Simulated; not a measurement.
# GdRh: parallel and opposed starts

Wanted: the moments of GdRh and the energy of each order that was tried.

Calculated with an electronic-structure code; PBEsol with U = 6 eV on Gd f; plane-wave spin-polarised DFT, collinear, default PAW files, self-consistent single point.

In doubt: warnings of the run leave room for a lower electronic state (steps 3, 4), so energies may not be the lowest and differences between runs may mislead.

### 1. Starting point

Symmetry: Pm-3m, No. 221, cubic system. Conventional cell: a = 3.435 Å, b = 3.435 Å, c = 3.435 Å, α = 90.00°, β = 90.00°, γ = 90.00°. Nearest to Gd lie 8 Rh at 2.97 Å. Nearest to Rh lie 8 Gd at 2.97 Å. Farther neighbours are not listed.

### 2. Run 1 (ferro +)

A self-consistent run from these starting moments shows which magnetic state they lead to.

All moments start parallel, the simplest order.

Contents of input.yaml:

```yaml
crystal:
  lattice:
    - [3.435, 0.0, 0.0]
    - [0.0, 3.435, 0.0]
    - [0.0, 0.0, 3.435]
  atoms:
    - { symbol: Gd, position: [0.0, 0.0, 0.0], spin: 7.0 }
    - { symbol: Rh, position: [0.5, 0.5, 0.5] }
magnetization:
  spin_polarized: true
kpoints:
  mp_grid: { grid: [12, 12, 12] }
hamiltonian:
  xc: pbesol
  hubbard: { sites: [{ species: Gd, l: f, u_eff: 6.0 }] }
scf:
  occupations: { method: fermi_dirac, width: 0.05 }
checkpoint:
  write: ground.run
  compress: false
  write_wavefunctions: false
  write_every: 100000
```

Started as:

```sh
dft run input.yaml --threads 2 --pin off --max-ram 5120MiB --backend cpu --events-out ev --progress --plain --runs-dir out
```

Numbers of over 12 decimals in the logs are rounded to 6 here.

The program printed:

```text
Gd: projections on atomic orbitals take those of the free atom [Kr 4d10] 4f7 5s2 5p6 5d1 6s2, of charge +0.00 (hamiltonian.pseudopotentials.projection_atoms); the dataset's partial waves leave at most 2.5e-4 of an orbital's norm unspanned inside its sphere
Rh: projections on atomic orbitals take those of the free atom [Ar 3d10] 4s2 4p6 4d8 5s1, of charge +0.00 (hamiltonian.pseudopotentials.projection_atoms); the dataset's partial waves leave at most 8.9e-6 of an orbital's norm unspanned inside its sphere
Engine: dft, aarch64-unknown-linux-gnu
Pseudopotentials: kind: paw
Pseudopotential: Gd, paw, valence charge 18, recommended cutoff 420 eV (normal), Gd.paw
Pseudopotential: Rh, paw, valence charge 17, recommended cutoff 420 eV (normal), Rh.paw
Functional definition: PBEsol
  exchange = pbesol_x
  correlation = pbesol_c
Crystal: 2 atoms, lattice volume = 40.530 Å³
Basis set: ecut = 420 eV, 751 PW (Γ)
Bands: 26, of which v1, the nominal top of the filled ones, is band 18 counted from 1 (17 counted from 0)
Symmetry: 48 space group operations
Space group: Pm-3m (ITA 221), of the structure as read, at distance tolerance 3.4e-5 Å
Magnetic group: BNS 221.92 (UNI 1594), of the structure as read, at distance tolerance 3.4e-5 Å
k-points: 84 of 1728
Non-local potential: Gd, projectors of the file, l = 0: 3, l = 1: 2, l = 2: 2, l = 3: 3
Non-local potential: Rh, projectors of the file, l = 0: 3, l = 1: 2, l = 2: 2, l = 3: 1
PAW form: soft (Blöchl's): semilocal exchange-correlation on the pseudo side does not see the compensation charge
PAW frozen core: Gd, regenerated for the run's functional, and the local potential with it (the file was generated under x = pbe(κ = 0.804, μ = 0.219515), c = pbe(β = 0.066725))
PAW frozen core: Rh, regenerated for the run's functional, and the local potential with it (the file was generated under x = pbe(κ = 0.804, μ = 0.219515), c = pbe(β = 0.066725))
PAW one-centre angular grid: Gd, 590 points (default); XC on 64 Gauss nodes
PAW one-centre angular grid: Rh, 590 points (default); XC on 64 Gauss nodes
Initial density: superposition of atomic densities (chi_scale 0.1, normalization cell, long waves kept (reshape's long-wave potential 0.00 eV rms))
Starting moments: Σ|m| = 7 μB on 1 of 2 sites
Initial wavefunctions: pseudopotential atomic-orbital guess
Functional: x = pbesol(κ = 0.804, μ = 0.123457), c = pbesol(β = 0.046)
SCF iter   1: F=—  HF=-15574.647336 eV  |F-HF|=—  |Δ(HF+E_count)|=         —  Δρ=1.67e-1 (↑1.67e-1 ↓1.48e-1)  dr2=6.73e1  dr2_m=1.87e-1  M=6.940 μB ∫|m|=7.369 μB  β_m=0.30  ethr=3.10e-3  ⟨swp⟩=5.4  Hψ=16545  notcnv=0
Mixer restart at iter 1: flushing history
preconditioner: auto → Kerker (q_TF=auto, 2.662 Å⁻¹)  [metal: Δε(μ)=0.009 eV  Ē_g=11.351 eV  σ=0.050 eV  W_gap=0.05  n_scr=18 (ndim 8)  ℏωp=29.2 eV  f_vac=0.000  D(μ)=1.38/eV (n_scr^D=6)]
spin=Collinear: Kerker preconditioning applied to the charge; magnetization (m = ρ↑ − ρ↓) channel mixes plain (no charge-response kernel on spin).
SCF iter   2: F=—  HF=-15566.972159 eV  |F-HF|=—  |Δ(HF+E_count)|=    7.68e0  Δρ=3.25e-2 (↑2.06e-2 ↓3.25e-2)  dr2=2.79e-1  dr2_m=1.82e-1  M=7.053 μB ∫|m|=7.215 μB  β_m=0.31  ethr=3.10e-3  ⟨swp⟩=3.3  Hψ=11265  notcnv=0  defer=61
SCF iter   3: F=—  HF=-15567.286655 eV  |F-HF|=—  |Δ(HF+E_count)|=   3.14e-1  Δρ=2.67e-2 (↑1.58e-2 ↓2.67e-2)  dr2=9.16e-2  dr2_m=1.31e-1  M=7.094 μB ∫|m|=7.243 μB  β_m=0.65  ethr=7.99e-4  ⟨swp⟩=2.6  Hψ=8751  notcnv=0  defer=84
SCF iter   4: F=—  HF=-15567.888355 eV  |F-HF|=—  |Δ(HF+E_count)|=   6.02e-1  Δρ=1.53e-2 (↑4.94e-3 ↓1.53e-2)  dr2=1.33e-1  dr2_m=1.46e-2  M=7.122 μB ∫|m|=7.296 μB  β_m=0.64  ethr=2.62e-4  ⟨swp⟩=2.5  Hψ=9382  notcnv=0  defer=85
SCF iter   5: F=—  HF=-15567.989153 eV  |F-HF|=—  |Δ(HF+E_count)|=   1.01e-1  Δρ=3.08e-3 (↑2.93e-3 ↓3.08e-3)  dr2=1.24e-2  dr2_m=5.43e-4  M=7.119 μB ∫|m|=7.329 μB  β_m=0.77  ethr=2.62e-4  ⟨swp⟩=3.0  Hψ=9383  notcnv=0  defer=86
SCF iter   6: F=—  HF=-15567.986076 eV  |F-HF|=—  |Δ(HF+E_count)|=   3.08e-3  Δρ=1.26e-3 (↑7.74e-4 ↓1.26e-3)  dr2=2.70e-3  dr2_m=8.66e-5  M=7.111 μB ∫|m|=7.339 μB  β_m=0.86  ethr=3.55e-5  ⟨swp⟩=2.4  Hψ=7485  notcnv=0  defer=93
SCF iter   7: F=—  HF=-15567.985676 eV  |F-HF|=—  |Δ(HF+E_count)|=   4.00e-4  Δρ=4.46e-4 (↑4.46e-4 ↓3.21e-4)  dr2=1.93e-4  dr2_m=2.41e-5  M=7.105 μB ∫|m|=7.346 μB  β_m=0.93  ethr=7.70e-6  ⟨swp⟩=2.3  Hψ=6418  notcnv=0  defer=94
SCF iter   8: F=—  HF=-15567.985641 eV  |F-HF|=—  |Δ(HF+E_count)|=   3.46e-5  Δρ=1.70e-4 (↑1.70e-4 ↓7.99e-5)  dr2=6.82e-6  dr2_m=4.02e-6  M=7.101 μB ∫|m|=7.352 μB  β_m=0.96  ethr=5.51e-7  ⟨swp⟩=2.0  Hψ=6691  notcnv=0  defer=94
SCF iter   9: F=—  HF=-15567.985644 eV  |F-HF|=—  |Δ(HF+E_count)|=   2.26e-6  Δρ=5.85e-5 (↑5.85e-5 ↓3.21e-5)  dr2=5.70e-7  dr2_m=7.12e-7  M=7.099 μB ∫|m|=7.354 μB  β_m=0.98  ethr=1.95e-8  ⟨swp⟩=2.3  Hψ=7646  notcnv=0  defer=93
SCF iter  10: F=—  HF=-15567.985644 eV  |F-HF|=—  |Δ(HF+E_count)|=   5.72e-7  Δρ=2.09e-5 (↑5.38e-6 ↓2.09e-5)  dr2=2.13e-7  dr2_m=4.32e-8  M=7.099 μB ∫|m|=7.355 μB  β_m=0.99  ethr=1.63e-9  ⟨swp⟩=2.0  Hψ=7191  notcnv=0  defer=93
SCF iter  11: F=-15567.985644 eV  HF=-15567.985644 eV  |F-HF|=3.99e-8  |Δ(HF+E_count)|=   2.26e-8  Δρ=7.23e-6 (↑7.23e-6 ↓2.39e-6)  dr2=4.90e-8  dr2_m=3.84e-9  M=7.098 μB ∫|m|=7.355 μB  ethr=2.86e-10  ⟨swp⟩=3.0  Hψ=9338  notcnv=0
SCF 1 converged in 11 iterations: F = -15567.985644 eV  dr2 = 4.90e-8
  greatest PAW one-centre occupation: 1.000 electrons in one spin orbital (limit 2), on the Rh atom at site 1 (counted from 0), in its partial waves of l = 0
SCF converged after 11 iterations
Magnetization: 7.0985 μB (21.0492 up, 13.9508 down)
Absolute magnetization: 7.3554 μB (∫|ρ↑−ρ↓|, with the PAW one-centre terms)
Spin contamination: 0.0428 ħ² per cell (⟨S²⟩ above its minimum at these occupations)
Per-site moments (μB) at R_I (Å): [(7.065782, 1.227104), (-0.121572, 1.227104)]
Free energy (F): -15567.985644 eV
Harris-Foulkes:  -15567.985644 eV  (|F-HF|=3.99e-8)
Internal energy: -15567.972680 eV  (E = F + TS)
E sigma→0 (E₀):  -15567.979162 eV
Entropy (-TS):   -0.012964 eV (-6.482 meV/atom)
Fermi energy:    17.482031 eV
--- Per-component energies (eV) ---
  E_band       = -113.464603
  E_kinetic    = 981.841465
  E_local      = -3588.678323  (includes V_loc(G=0)·N_el)
  E_nonlocal   = 648.382397
  E_hartree    = 1388.288930
  E_xc         = -453.777633
  E_vxc        = -532.318927  (∫ρ·V_xc dr)
  E_hubbard    = 0.107824  (on-site DFT+U / exact-exchange correction)
  E_vhub       = -20.866025  (the Hubbard potential's part of the band-sum identity)
  E_paw        = -9870.853869  (= ΣΔE_a)
  E_vpaw       = -378.410632  (= ΣTr[D̂ρ^β])
  E_aug_tail   = 0.000850  (compensation charges beyond the density's cutoff)
  E_ewald      = -4674.221692
  E_core_change = 0.937371  (= ΣΔE_core)
  E_smearing   = -0.012964  (= −TS)
  E_closure    = 0.000000  (closes the sum)
  Σ components = -15567.985644   (vs F -15567.985644, Δ=0.00e0)
Occupation matrices written to <dir>
```

It took 7.9 s on 2 threads of Arm Neoverse V1, shared host; peak memory 0.51 GiB.

Site moment by atom:

| atom | site moment (μB) |
| --- | --- |
| Gd1 | 7.07 |
| Rh2 | -0.12 |

The run ends ferromagnetic, with moments up to 7.07 μB.

### 3. Start 2: antiferro q=(0,1/2,1/2) +−

Wavevectors q are in fractions of the reciprocal vectors of the first cell as typed.

Opposed moments come next; the k mesh has the same density, so that energies compare.

This order needs a doubled cell of 4 atoms.

input.yaml, the sections that differ from step 2:

```yaml
crystal:
  lattice:
    - [3.435, 0.0, 0.0]
    - [0.0, 6.87, 0.0]
    - [0.0, 3.435, 3.435]
  atoms:
    - { symbol: Gd, position: [0.0, 0.0, 0.0], spin: 7.0 }
    - { symbol: Gd, position: [0.0, 0.5, 0.0], spin: -7.0 }
    - { symbol: Rh, position: [0.5, 0.0, 0.5] }
    - { symbol: Rh, position: [0.5, 0.5, 0.5] }
kpoints:
  mp_grid: { grid: [12, 6, 12] }
output:
  write_density: true
  write_potential: true
  elf: true
  volumetric_format: npy
# magnetization, hamiltonian, scf, checkpoint: as in step 2
```

The program printed:

```text
[...]
Crystal: 4 atoms, lattice volume = 81.061 Å³
Basis set: ecut = 420 eV, 1535 PW (Γ)
Bands: 51, of which v1, the nominal top of the filled ones, is band 35 counted from 1 (34 counted from 0)
Symmetry: 16 space group operations
[...]
k-points: 112 of 864
[...]
Starting moments: Σ|m| = 14 μB on 2 of 4 sites
Starting magnetic order: antiferromagnet; a translation exchanges its spin sublattices: spin-degenerate at every k-point
[...]
SCF iter   1: F=—  HF=-31149.333987 eV  |F-HF|=—  |Δ(HF+E_count)|=         —  Δρ=1.57e-1 (↑1.57e-1 ↓1.57e-1)  dr2=1.34e2  dr2_m=3.30e-1  M=0.000 μB ∫|m|=14.447 μB  β_m=0.30  ethr=3.10e-3  ⟨swp⟩=6.0  Hψ=19071  notcnv=0  defer=5
[...]
SCF iter  11: F=-31135.964892 eV  HF=-31135.964892 eV  |F-HF|=2.04e-10  |Δ(HF+E_count)|=   2.05e-8  Δρ=7.40e-7 (↑7.40e-7 ↓7.40e-7)  dr2=6.76e-10  dr2_m=1.76e-10  M=0.000 μB ∫|m|=14.408 μB  ethr=1.43e-10  ⟨swp⟩=9.8  Hψ=23422  notcnv=0
SCF 1 converged in 11 iterations: F = -31135.964892 eV  dr2 = 6.76e-10
[...]
WARN: an SCF from ferromagnetic starting moments (-7.00, -7.00, 0.00, 0.00 Bohr magnetons, atom by atom) was not made, by what the run has read of turns of its moments that order reads lower: the deck asks for what bars it, or types moments that do (magnetization.spin_polarized, in the input reference, names some of the keys), or the run goes by scf.lower_state_search: light, the default, which as a rule tries one only behind a close that has lost an order of both signs, or on which an open d or half-filled 4f shell of a PAW file has lost a moment that was set nearer to Hund's than to what is left; [rest of the remark cut]
SCF converged after 11 iterations
Magnetization: 0.0000 μB (35.0000 up, 35.0000 down)
Absolute magnetization: 14.4007 μB (∫|ρ↑−ρ↓|, with the PAW one-centre terms)
[...]
Per-site moments (μB) at R_I (Å): [(7.051946, 1.227104), (-7.051946, 1.227104), (2.4024820471520094e-16, 1.227104), (-2.4024820471520094e-16, 1.227104)]
Free energy (F): -31135.964892 eV
[...]
Internal energy: -31135.940318 eV  (E = F + TS)
E sigma→0 (E₀):  -31135.952605 eV
Entropy (-TS):   -0.024574 eV (-6.143 meV/atom)
Fermi energy:    17.463741 eV
[...]
--- Band table (eV; the first three rows and the last of 224) ---
  k-point 0 ↑: bands = [... 31 lower, 15.8145, 15.8152, 16.8006, 17.6311, 19.5574, 19.6396, 19.7218, 19.7218, ... 12 higher]
  k-point 1 ↑: bands = [... 31 lower, 15.8081, 15.8364, 16.6275, 17.5325, 19.2128, 19.5054, 19.6645, 19.9256, ... 12 higher]
  k-point 2 ↑: bands = [... 31 lower, 15.7918, 15.8976, 16.1505, 17.4603, 18.3426, 19.1725, 19.6742, 20.1316, ... 12 higher]
  k-point 111 ↓: bands = [... 31 lower, 15.6489, 15.7559, 17.1309, 17.3977, 17.4444, 17.5153, 18.7234, 19.2249, ... 12 higher]
Occupation matrices written to <dir>
```

Elapsed: 30 s, on 2 threads; peak memory 1 GiB.

Site moment by atom:

| atom | site moment (μB) |
| --- | --- |
| Gd1 | 7.05 |
| Gd2 | -7.05 |
| Rh3 | 0.00 |
| Rh4 | 0.00 |

The run ends antiferromagnetic, with moments up to 7.05 μB, 1.60 meV an atom above the first run in free energy.

### 4. Order 3, typed as antiferro q=(1/2,1/2,1/2) +−

A self-consistent run from these starting moments shows which magnetic state they lead to.

This order needs a doubled cell of 4 atoms.

This run holds the same structure in another cell (a 3.435 → 6.870 Å, b 6.870 → 4.858 Å, α 45.0 → 60.0°, β 90.0 → 45.0°, γ 90.0 → 45.0°).

input.yaml, the sections that differ from step 3:

```yaml
crystal:
  lattice:
    - [6.87, 0.0, 0.0]
    - [3.435, 3.435, 0.0]
    - [3.435, 0.0, 3.435]
  atoms:
    - { symbol: Gd, position: [0.0, 0.0, 0.0], spin: 7.0 }
    - { symbol: Gd, position: [0.5, 0.0, 0.0], spin: -7.0 }
    - { symbol: Rh, position: [0.75, 0.5, 0.5] }
    - { symbol: Rh, position: [0.25, 0.5, 0.5] }
kpoints:
  mp_grid: { grid: [6, 12, 12] }
# magnetization, hamiltonian, scf, checkpoint: as in step 3
# output: removed
```

The program printed:

```text
[...]
Crystal: 4 atoms, lattice volume = 81.061 Å³
Basis set: ecut = 420 eV, 1591 PW (Γ)
Bands: 51, of which v1, the nominal top of the filled ones, is band 35 counted from 1 (34 counted from 0)
[... 1 set-up line as in the run before ...]
[...]
k-points: 44 of 864
[...]
Starting moments: Σ|m| = 14 μB on 2 of 4 sites
[...]
Per-site moments (μB) at R_I (Å): [(7.052069, 1.227104), (-7.052069, 1.227104), (-1.6877639138995735e-16, 1.227104), (1.6877639138995713e-16, 1.227104)]
Free energy (F): -31135.961975 eV
[...]
Internal energy: -31135.936994 eV  (E = F + TS)
E sigma→0 (E₀):  -31135.949484 eV
Entropy (-TS):   -0.024981 eV (-6.245 meV/atom)
Fermi energy:    17.464124 eV
[...]
Occupation matrices written to <dir>
[key lines of the parts left out:]
SCF converged after 11 iterations
Magnetization: 0.0000 μB (35.0000 up, 35.0000 down)
```

Run time: 13 s. Hardware: 2 threads; peak memory 0.67 GiB; 26 s of CPU time.

Site moment by atom:

| atom | site moment (μB) |
| --- | --- |
| Gd1 | 7.05 |
| Gd2 | -7.05 |
| Rh3 | 0.00 |
| Rh4 | 0.00 |

The run ends antiferromagnetic, with moments up to 7.05 μB, 2.33 meV an atom above the first run in free energy.

### 5. Start 4: antiferro q=(0,0,1/2) +−

The cell is doubled to 4 atoms to hold this order.

This run holds the same structure in another cell (a 6.870 → 3.435 Å, b 4.858 → 3.435 Å, c 4.858 → 6.870 Å, α 60.0 → 90.0°, β 45.0 → 90.0°, γ 45.0 → 90.0°).

input.yaml, the sections that differ from step 4:

```yaml
crystal:
  lattice:
    - [3.435, 0.0, 0.0]
    - [0.0, 3.435, 0.0]
    - [0.0, 0.0, 6.87]
  atoms:
    - { symbol: Gd, position: [0.0, 0.0, 0.0], spin: 7.0 }
    - { symbol: Gd, position: [0.0, 0.0, 0.5], spin: -7.0 }
    - { symbol: Rh, position: [0.5, 0.5, 0.25] }
    - { symbol: Rh, position: [0.5, 0.5, 0.75] }
kpoints:
  mp_grid: { grid: [12, 12, 6] }
# magnetization, hamiltonian, scf, checkpoint: as in step 4
```

The program printed:

```text
[...]
Crystal: 4 atoms, lattice volume = 81.061 Å³
Basis set: ecut = 420 eV, 1555 PW (Γ)
Bands: 51, of which v1, the nominal top of the filled ones, is band 35 counted from 1 (34 counted from 0)
[... 1 set-up line as in the run before ...]
[...]
k-points: 112 of 864
[...]
Starting moments: Σ|m| = 14 μB on 2 of 4 sites
[...]
Per-site moments (μB) at R_I (Å): [(7.061288, 1.227104), (-7.061288, 1.227104), (-1.18180185313604e-16, 1.227104), (1.0980470113041867e-16, 1.227104)]
Free energy (F): -31135.968030 eV
[...]
Internal energy: -31135.943896 eV  (E = F + TS)
E sigma→0 (E₀):  -31135.955963 eV
Entropy (-TS):   -0.024134 eV (-6.033 meV/atom)
Fermi energy:    17.466273 eV
[...]
Occupation matrices written to <dir>
[key lines of the parts left out:]
SCF converged after 11 iterations
Magnetization: 0.0000 μB (35.0000 up, 35.0000 down)
```

Elapsed: 27 s, on 2 threads; peak memory 0.99 GiB.

The run ends antiferromagnetic, with moments up to 7.06 μB, 0.815 meV an atom above the first run in free energy.

### 6. Ranking

Lowest of the starts tried; no proof of the ground state. Ranking, by row:

| typed order | final state | order kept | energy over the lowest (meV an atom) | energy (meV a magnetic atom) | largest moment (μB) | net moment (μB a cell) | atoms |
| --- | --- | --- | --- | --- | --- | --- | --- |
| ferro + | ferromagnetic | yes | 0 | 0 | 7.066 | 7.098 | 2 |
| antiferro q=(0,0,1/2) +- | antiferromagnetic | yes | 0.815 | 1.629 | 7.061 | 0 | 4 |
| antiferro q=(0,1/2,1/2) +- | antiferromagnetic | yes | 1.599 | 3.198 | 7.052 | 0 | 4 |
| antiferro q=(1/2,1/2,1/2) +- | antiferromagnetic | yes | 2.328 | 4.657 | 7.052 | 0 | 4 |

### 7. Against a Heisenberg model

Couplings from a run on the lowest state (constrained moments), the nearest shells, then any above a tenth of the largest J:

| pair | distance (Å) | mean J (meV) | range within the shell (meV) |
| --- | --- | --- | --- |
| Gd–Gd | 3.44 | 0.443 | 0 |
| Gd–Gd | 4.86 | 0.0104 | 0 |
| Gd–Gd | 5.95 | -0.0334 | 0 |
| Gd–Gd | 6.87 | -0.00254 | 0 |
| Gd–Gd | 7.68 | 0.00953 | 0 |
| Gd–Gd | 8.41 | 0.0042 | 0 |
| Gd–Gd | 9.72 | 0.00603 | 0 |
| Gd–Gd | 10.30 | -0.00271 | 0 |

With E = −Σ J e·e over ordered pairs, summed pair by pair out to 11.39 Å, the orders cost (meV a magnetic atom):

| typed order | self-consistent | from the couplings |
| --- | --- | --- |
| ferro + | 0.0 | 0.0 |
| antiferro q=(0,0,1/2) +- | 1.6 | 2.3 |
| antiferro q=(0,1/2,1/2) +- | 3.2 | 4.1 |
| antiferro q=(1/2,1/2,1/2) +- | 4.7 | 5.6 |

### 8. What came out

```
lowest state found                : ferromagnetic (typed ferro +)
largest site moment in that state : 7.07 μB
net moment a cell in that state   : 7.1 μB
next state                        : antiferromagnetic, 1.63 meV a magnetic atom higher
```

In words: Of the runs that finished, the ferromagnetic state from the start «ferro +» lies lowest, with moments up to 7.07 μB, 1.6 meV a magnetic atom below the next, an antiferromagnetic state. The two lowest states lie so close that the mesh, the functional or spin–orbit coupling could swap them. The moments on Gd change by no more than 1 % between the orders, so they keep their size. The couplings rank the orders as the self-consistent runs do; the largest miss is 0.957 meV, on an order at 4.66 meV. These are free energies at a smearing of 0.05 eV; extrapolated to zero width the step to the next state is 1.18 meV a magnetic atom.

**Limits.** Only free energies at a smearing of 0.05 eV are compared; with states at the Fermi level the differences shift at zero width. Only 4 distinct collinear end states were compared; further patterns, canted and longer-period orders are not in the ranking. The cell is a database entry; whether it is the phase that this substance takes at low temperature was not checked, so the results belong to this structure alone. The 4f shell is half filled, so it carries no orbital moment to first order.

[Logs and program files are shortened in this print: banners, set-up blocks, solver, clock and traceback lines can be left out without a mark of their own.]

[Logs are printed without paths, hosts, clocks, repeated set-up lines and the standing remarks that a program may print on its own settings, such as how far it seeks lower states.]

[Hosts, paths, dates, database ids (printed as entryN), source tags and the programs' standing remarks are cut or masked in the printed files.]

[Where a cell is said to come from a database of computed structures, the database is the Materials Project.]
